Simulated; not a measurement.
## The hydrogen on a lattice site H_Se in ZnSe (F-43m) at charge +2

Wanted: the geometry of H_Se at charge +2 in ZnSe (F-43m), and the states that it brings. We take a cell of 54 host atoms with 1 Se taken out and 1 H put in.

Calculated with an electronic-structure code; plane-wave PAW DFT, r2SCAN; relaxation and single points of a defect supercell at fixed charge in a uniform background.

### Step 1. The starting structure

The cell holds 54 atoms: 27 Zn, 26 Se and 1 H. Cell: a = 12.017 Å, b = 12.017 Å, c = 12.017 Å, α = 60.0°, β = 60.0°, γ = 60.0°. It derives from ZnSe (space group F-43m). Nearest the centre at fractional (0.417, 0.417, 0.417): H28 at 0.00 Å, Zn45 at 2.45 Å, Zn33 at 2.45 Å, Zn29 at 2.45 Å, Zn27 at 2.45 Å, Se46 at 4.01 Å, Se34 at 4.01 Å, Se30 at 4.01 Å. The cell carries charge +2.

Coordinates:

```xyz
54
Lattice="0.0000 8.4973 8.4973 8.4973 0.0000 8.4973 8.4973 8.4973 0.0000" Properties=species:S:1:pos:R:3 pbc="T T T"
Zn    0.0000    0.0000    0.0000
Se    1.4162    1.4162    1.4162
Zn    2.8324    2.8324    0.0000
Se    4.2487    4.2487    1.4162
Zn    5.6649    5.6649    0.0000
Se    7.0811    7.0811    1.4162
Zn    2.8324    0.0000    2.8324
Se    4.2487    1.4162    4.2487
Zn    5.6649    2.8324    2.8324
Se    7.0811    4.2487    4.2487
Zn    8.4973    5.6649    2.8324
Se    9.9135    7.0811    4.2487
Zn    5.6649    0.0000    5.6649
Se    7.0811    1.4162    7.0811
Zn    8.4973    2.8324    5.6649
Se    9.9135    4.2487    7.0811
Zn   11.3298    5.6649    5.6649
Se   12.7460    7.0811    7.0811
Zn    0.0000    2.8324    2.8324
Se    1.4162    4.2487    4.2487
Zn    2.8324    5.6649    2.8324
Se    4.2487    7.0811    4.2487
Zn    5.6649    8.4973    2.8324
Se    7.0811    9.9135    4.2487
Zn    2.8324    2.8324    5.6649
Se    4.2487    4.2487    7.0811
Zn    5.6649    5.6649    5.6649
H     7.0811    7.0811    7.0811
Zn    8.4973    8.4973    5.6649
Se    9.9135    9.9135    7.0811
Zn    5.6649    2.8324    8.4973
Se    7.0811    4.2487    9.9135
Zn    8.4973    5.6649    8.4973
Se    9.9135    7.0811    9.9135
Zn   11.3298    8.4973    8.4973
Se   12.7460    9.9135    9.9135
Zn    0.0000    5.6649    5.6649
Se    1.4162    7.0811    7.0811
Zn    2.8324    8.4973    5.6649
Se    4.2487    9.9135    7.0811
Zn    5.6649   11.3298    5.6649
Se    7.0811   12.7460    7.0811
Zn    2.8324    5.6649    8.4973
Se    4.2487    7.0811    9.9135
Zn    5.6649    8.4973    8.4973
Se    7.0811    9.9135    9.9135
Zn    8.4973   11.3298    8.4973
Se    9.9135   12.7460    9.9135
Zn    5.6649    5.6649   11.3298
Se    7.0811    7.0811   12.7460
Zn    8.4973    8.4973   11.3298
Se    9.9135    9.9135   12.7460
Zn   11.3298   11.3298   11.3298
Se   12.7460   12.7460   12.7460
```

Known beforehand: the electronic dielectric constant, 7.48, and the static one, 10.54, computed on the host (DFPT, PBEsol, on the r2SCAN cell), and a cell off the functional's own equilibrium shifts the ionic part.

The cell's shortest repeat is 12.0 Å.

The total moment is held at 1 μB.

### Step 2. Relaxation, r2SCAN

Each atom starts 0.05 Å or so off its site in a random direction: a symmetric start keeps its symmetry, and would miss off-centre moves and Jahn–Teller distortions. Forces are taken at one point at (¼, ¼, ¼). The cell holds 2 electrons fewer than the neutral one, with a uniform background that keeps it neutral on the whole. The electron count is odd, so at least one spin is unpaired; this run locks the moment at 1 μB.

qp2_M1.relax/input.yaml

```yaml
crystal:
  lattice:
    - [0.0, 2.8324425, 2.8324425]
    - [2.8324425, 0.0, 2.8324425]
    - [2.8324425, 2.8324425, 0.0]
  atoms:
    - { symbol: Zn, position: [0.0, 0.0, 0.0] }
    - { symbol: Se, position: [0.25, 0.25, 0.25] }
  supercell: [3, 3, 3]
  defects: [{ substitution: { at: 27, symbol: H } }]
total_charge: 2
basis:
  ecutwfc: 500
  xc_grid: 2
hamiltonian:
  xc: r2scan
  pseudopotentials: { kind: paw, paw: { folder: soft_1 } }
kpoints:
  mp_grid: { grid: [1, 1, 1], shift: [0.25, 0.25, 0.25] }
magnetization:
  spin_polarized: true
  initial_magnetization: 1
  spin_locking: { lock_magnetization: hard }
scf:
  occupations: { method: fixed }
  max_iter: 60
output:
  forces: true
  charged_corrections: { epsilon: 7.48, static_epsilon: 10.54 }
relax:
  f_tol: 0.02
  max_steps: 80
  random_displacement: { amplitude: 0.05, seed: 4158 }
checkpoint:
  write: "../qp2_M1.relax.run"
  compress: false
  write_wavefunctions: true
  write_every: 100000
```

Command:

```console
> dft run input.yaml --threads 32 --pin off --max-ram 56524MiB --backend cuda --events-out ev --progress --plain --runs-dir out --max-vram 78GiB
```

Log:

```text
[... repeated set-up lines and file paths are left out, and long positions are rounded to six places ...]
Warning: This run holds its total moment fixed (magnetization.spin_locking.lock_magnetization: hard) and mixes its density by anderson or broyden (scf.mixing.algorithm, typed or taken by auto). Slabs  [...]
Engine: dft, aarch64-unknown-linux-gnu
[...]
Pseudopotential: Zn, paw, valence charge 12, recommended cutoff 500 eV (meta_gga), soft_1/Zn.paw
Pseudopotential: Se, paw, valence charge 16, recommended cutoff 500 eV (meta_gga), soft_1/Se.paw
Pseudopotential: H, paw, valence charge 1, recommended cutoff 500 eV (meta_gga), soft_1/H.paw
Functional definition: r2SCAN
[...]
Crystal: 54 atoms, lattice volume = 1227.092 Å³
Basis set: ecut = 500 eV, 30923 PW (Γ), exchange–correlation on 180×180×180 points (8 copies of the dense FFT grid, shifted against one another)
[...]
SCF 1 converged in 33 iterations: F = -232292.719566 eV  dr2 = 8.20e-8
[...]
relax step   1: F+E_penalty+E_count = -232292.71956576 eV  Δ(F+E_penalty+E_count) = +0.000e0 eV  max|allowed force component| = 7.483e-1 eV/Å  Δτ_max = 0.0000 Å  (33 SCF iters, dr2 threshold 1.00e-5 e [...]
[... the SCF cycles and remarks between the steps are left out from here to the last step ...]
relax step   7: F+E_penalty+E_count = -232293.77430459 eV  Δ(F+E_penalty+E_count) = -1.300e-1 eV  max|allowed force component| = 2.607e-1 eV/Å  Δτ_max = 0.1951 Å  (10 SCF iters, dr2 threshold 2.10e-5  [...]
[...]
SCF 9 converged in 10 iterations: F = -232293.838367 eV  dr2 = 3.28e-6
[...]
relax step  10: F+E_penalty+E_count = -232293.85907492 eV  Δ(F+E_penalty+E_count) = -1.483e-2 eV  max|allowed force component| = 2.754e-2 eV/Å  Δτ_max = 0.0677 Å  (14 SCF iters, accepted)
[...]
SCF 12 converged in 10 iterations: F = -232293.860047 eV  dr2 = 1.54e-8
[...]
SCF converged after 2 iterations
[...]
--- Relaxed structure (12 steps of the walk, 11 accepted, 0 SCFs on fresh bases) ---
[...]
```

Elapsed: 29 s, on 1 × NVIDIA GB200 with 32 threads of Arm Neoverse V2, shared host; peak memory 3.2 GiB.

Relaxation path:

```csv
step,energy less that of the first step (eV),largest force component (eV/Å)
1,0.0000,0.7483
2,-0.4738,0.2223
3,-0.5496,0.1150
4,-0.6117,0.2773
5,-0.7600,0.3835
6,-0.9248,0.2358
7,-1.0547,0.2607
8,-1.1247,0.1514
9,-1.1188,0.1634
10,-1.1395,0.0275
11,-1.1403,0.0213
12,-1.1405,0.0053
```

Relaxation step 9 was tried and not accepted.

The atoms that moved most (Å, from the sites as typed, ahead of the random displacement, the mean shift of all atoms taken out):

```csv
atom,dx,dy,dz,length
H28,0.807,-0.011,-0.010,0.807
Zn27,-0.353,-0.316,-0.316,0.569
Zn45,-0.328,0.305,0.305,0.542
Zn33,0.025,0.230,-0.233,0.329
Zn29,0.025,-0.233,0.230,0.328
Se24,0.071,-0.121,0.118,0.183
Se32,0.069,0.118,-0.121,0.183
Se54,0.073,-0.029,-0.028,0.084
```

The largest force component ends at 0.0053 eV/Å, within the tolerance of 0.02 eV/Å. The energy fell by 1.14 eV, counted from the randomly displaced start.

Neighbours of H28 at the end:

```csv
atom,distance (Å)
Zn33,1.790
Zn29,1.792
Se16,3.450
Se12,3.450
Se34,3.453
Se30,3.453
Zn45,3.537
Zn27,3.545
```

### Step 3. Single point

The relaxed structure is kept and the sampling changed to a 2×2×2 shifted mesh. This run also reports how far each state near the gap is spread, and the spin density at the nuclei.

The sampling is now a 2×2×2 shifted mesh.

qp2_M1.point/input.yaml

```yaml
crystal:
  checkpoint: "../qp2_M1.relax.run"
  host: checkpoint
total_charge: 2
basis:
  ecutwfc: 500
  xc_grid: 2
hamiltonian:
  xc: r2scan
  pseudopotentials: { kind: paw, paw: { folder: soft_1 } }
kpoints:
  mp_grid: { grid: [2, 2, 2], shift: [0.5, 0.5, 0.5] }
magnetization:
  spin_polarized: true
  initial_magnetization: 1
  spin_locking: { lock_magnetization: hard }
scf:
  occupations: { method: fermi_dirac, width: 0.01 }
  max_iter: 60
output:
  forces: true
  eigenvalues: true
  charged_corrections:
    epsilon: 7.48
    static_epsilon: 10.54
    defect_position: [0.416667, 0.416667, 0.416667]
  eigenstates: { localisation: true }
  populations: true
  efg: {}
checkpoint:
  read: "../qp2_M1.relax.run"
  write: "../qp2_M1.point.run"
  compress: false
  write_wavefunctions: false
  write_every: 100000
```

Log:

```text
[...]
crystal.checkpoint: the structure is that of <dir>, a `relax` run, at its step 12: its result, under r2scan at a charge of 2 e; 54 atoms read, 0 with a starting moment; crystal.structure_sha256 for th [...]
[...]
Crystal: 54 atoms, lattice volume = 1227.092 Å³
Basis set: ecut = 500 eV, 30923 PW (Γ), exchange–correlation on 180×180×180 points (8 copies of the dense FFT grid, shifted against one another)
Bands: 444, of which v1, the nominal top of the filled ones, is band 370 counted from 1 (369 counted from 0)
[...]
k-points: 4 of 8 (time reversal used)
[...]
SCF iter   1: F=—  HF=-232296.534910 eV  |F-HF|=—  |Δ(HF+E_count)|=         —  Δρ=1.31e-3 (↑9.89e-4 ↓1.31e-3)  dr2=7.62e-2  dr2_τ=3.48e-4  dr2_m=2.10e-3  M=1.000 μB ∫|m|=1.136 μB  β_m=1.20  ethr=9.76e [...]
[...]
SCF 1 converged in 12 iterations: F = -232296.527289 eV  dr2 = 3.46e-8
[...]
SCF converged after 12 iterations
[...]
--- Löwdin populations: 54 sites ---
[...]
spilling = 0.006430 (of n_electrons = 739.000000)
[...]
```

Wall time 13 s (1 × NVIDIA GB200 with 32 threads); peak memory 3.8 GiB; 2.9 min of CPU time.

Under r2SCAN at a 2×2×2 shifted mesh the largest force component on this structure is 0.10 eV/Å.

States next to the filling edge at the first k-point, on the run's own zero (eigenstates.tsv). The participation number counts the atoms that a state is spread over, of 54; bands count from 0.

```csv
spin,band,energy (eV),occupation,participation,largest share on,share
down,362,5.298,1.00,31.3,Se48,0.07
down,363,5.310,1.00,31.9,Se20,0.07
down,364,5.359,1.00,38.6,Se36,0.06
down,365,5.370,1.00,35.5,Se32,0.05
down,366,5.492,1.00,37.4,Se12,0.05
down,367,5.539,1.00,39.1,Se32,0.05
down,368,5.887,0.00,35.8,Se18,0.05
down,369,5.930,0.00,36.6,Se18,0.05
down,370,8.424,0.00,48.6,Zn27,0.05
down,371,9.062,0.00,32.7,Zn27,0.10
down,372,9.156,0.00,10.8,Zn29,0.18
up,364,5.324,1.00,35.9,Se32,0.05
up,365,5.340,1.00,39.8,Se36,0.05
up,366,5.452,1.00,37.4,Se12,0.05
up,367,5.487,1.00,39.2,Se32,0.05
up,368,5.842,1.00,36.0,Se18,0.05
up,369,5.871,1.00,37.0,Se18,0.04
up,370,8.418,0.00,48.5,Zn27,0.05
up,371,9.061,0.00,32.1,Zn27,0.10
up,372,9.146,0.00,10.8,Zn29,0.18
up,373,9.185,0.00,26.5,Zn27,0.14
up,374,9.349,0.00,31.3,Zn45,0.09
```

The atoms' spheres hold 0.68 of the 1 μB, none over 0.04 μB.

Contact couplings A = (2/3) μ0 ge μB gN μN ρs / (2S h), for each element's most abundant magnetic isotope:

```csv
atom,isotope,distance from the centre (Å),contact spin density (e/Å³),A (MHz)
Se18,77Se,5.66,0.137,17.4
Se50,77Se,5.65,0.120,15.2
Se42,77Se,5.66,0.120,15.2
Se14,77Se,5.67,0.116,14.8
Se6,77Se,5.68,0.116,14.8
Se38,77Se,5.71,0.110,13.9
Se36,77Se,6.90,0.0995,12.6
Se20,77Se,6.91,0.0960,12.2
Se54,77Se,6.89,0.0897,11.4
Se32,77Se,3.83,0.0849,10.8
```

From the caveats of place-levels on the r2SCAN run of this state at a 2×2×2 shifted mesh, each cut to its opening words:

- charge +2 (1 μB): it parts from the run at its places by a charge that spreads by about 3.2 Å along one vector (1.7 Å or more is wide), by its potential at epsilon 7.48, taken [...]
- charge +2 (1 μB): a band-filling correction moves a carrier to the host's band edge, which changes its energy by -0.503 eV
- charge +2 (1 μB): its sublattices stand up to 0.0084 Å off the host's, which by the two runs' forces adds about +0.01 eV to its energy against the host's, and moves the band [...]
- charge +2 (1 μB): its moments are held at its close (magnetization.spin_locking), by a field of 0.056 eV a Bohr magneton, and its energy and levels are of the state that this [...]
- charge +2 (1 μB): flagged: stability check not made

### Step 4. Results

| Quantity | Value |
| --- | --- |
| charge | +2 |
| total moment | 1.00 μB, locked in the input |
| energy gained in the first finished relaxation of this state as set up | 1.14 eV, from the randomly displaced start |
| largest displacement from the ideal sites | 0.81 Å |
| neighbours of H28 | Zn 1.79, Zn 1.79, Se 3.45, Se 3.45, Se 3.45, Se 3.45 Å |
| move of H28 off its site | 0.81 Å |
| states at the filling edge | filled in part |

What this shows: At charge +2 the cell relaxes by 1.14 eV from its start (a figure that depends in part on that start) in its first finished relaxation; after the last one (r2SCAN) atoms stand up to 0.81 Å from the ideal sites. place-levels (r2SCAN) holds charge +2 at 1 μB, and puts (+2/+1) at 0.00 eV (with band filling) above the valence top, with a gap of 1.86 eV. The energy fell by 1.140 eV from the randomly displaced start; against the sites as typed, H28 ends farthest off, by 0.81 Å, once the mean shift is taken out. H28 ends 0.80 Å from where it was put, so the defect's name tells the start alone. Against a neutral run at the same places, place-levels reads the difference in charge as wide (3.17 Å where it is widest against the cell, wide from 1.70 Å); the carrier so read can be that of either run. Under r2SCAN at a 2×2×2 shifted mesh, some levels at the filling edge are filled in part, under a smearing of 0.01 eV. Under r2SCAN at a 2×2×2 shifted mesh, the place-levels run that reads this state adds a band-filling term of -0.50 eV, which it does where it finds carriers beyond a band edge of the host. Under r2SCAN the spin or a carrier reads as spread out; as far as it is, those hyperfine couplings shrink as the cell grows and aren't those of a centre alone. Limits: r2SCAN makes the gap too small and tends to spread out bound carriers.

[Logs are printed without paths, hosts, clocks, repeated set-up lines and the standing remarks that a program may print on its own settings, such as how far it seeks lower states.]

[Hosts, paths, dates, database ids (printed as entryN), source tags and the programs' standing remarks are cut or masked in the printed files.]

[A defect's name tells the site on which it was built; relaxed atoms can leave that site.]

[For some hosts the program warned that the k-mesh of the response run may be too coarse for force constants and the static dielectric constant; such warnings are not shown here.]
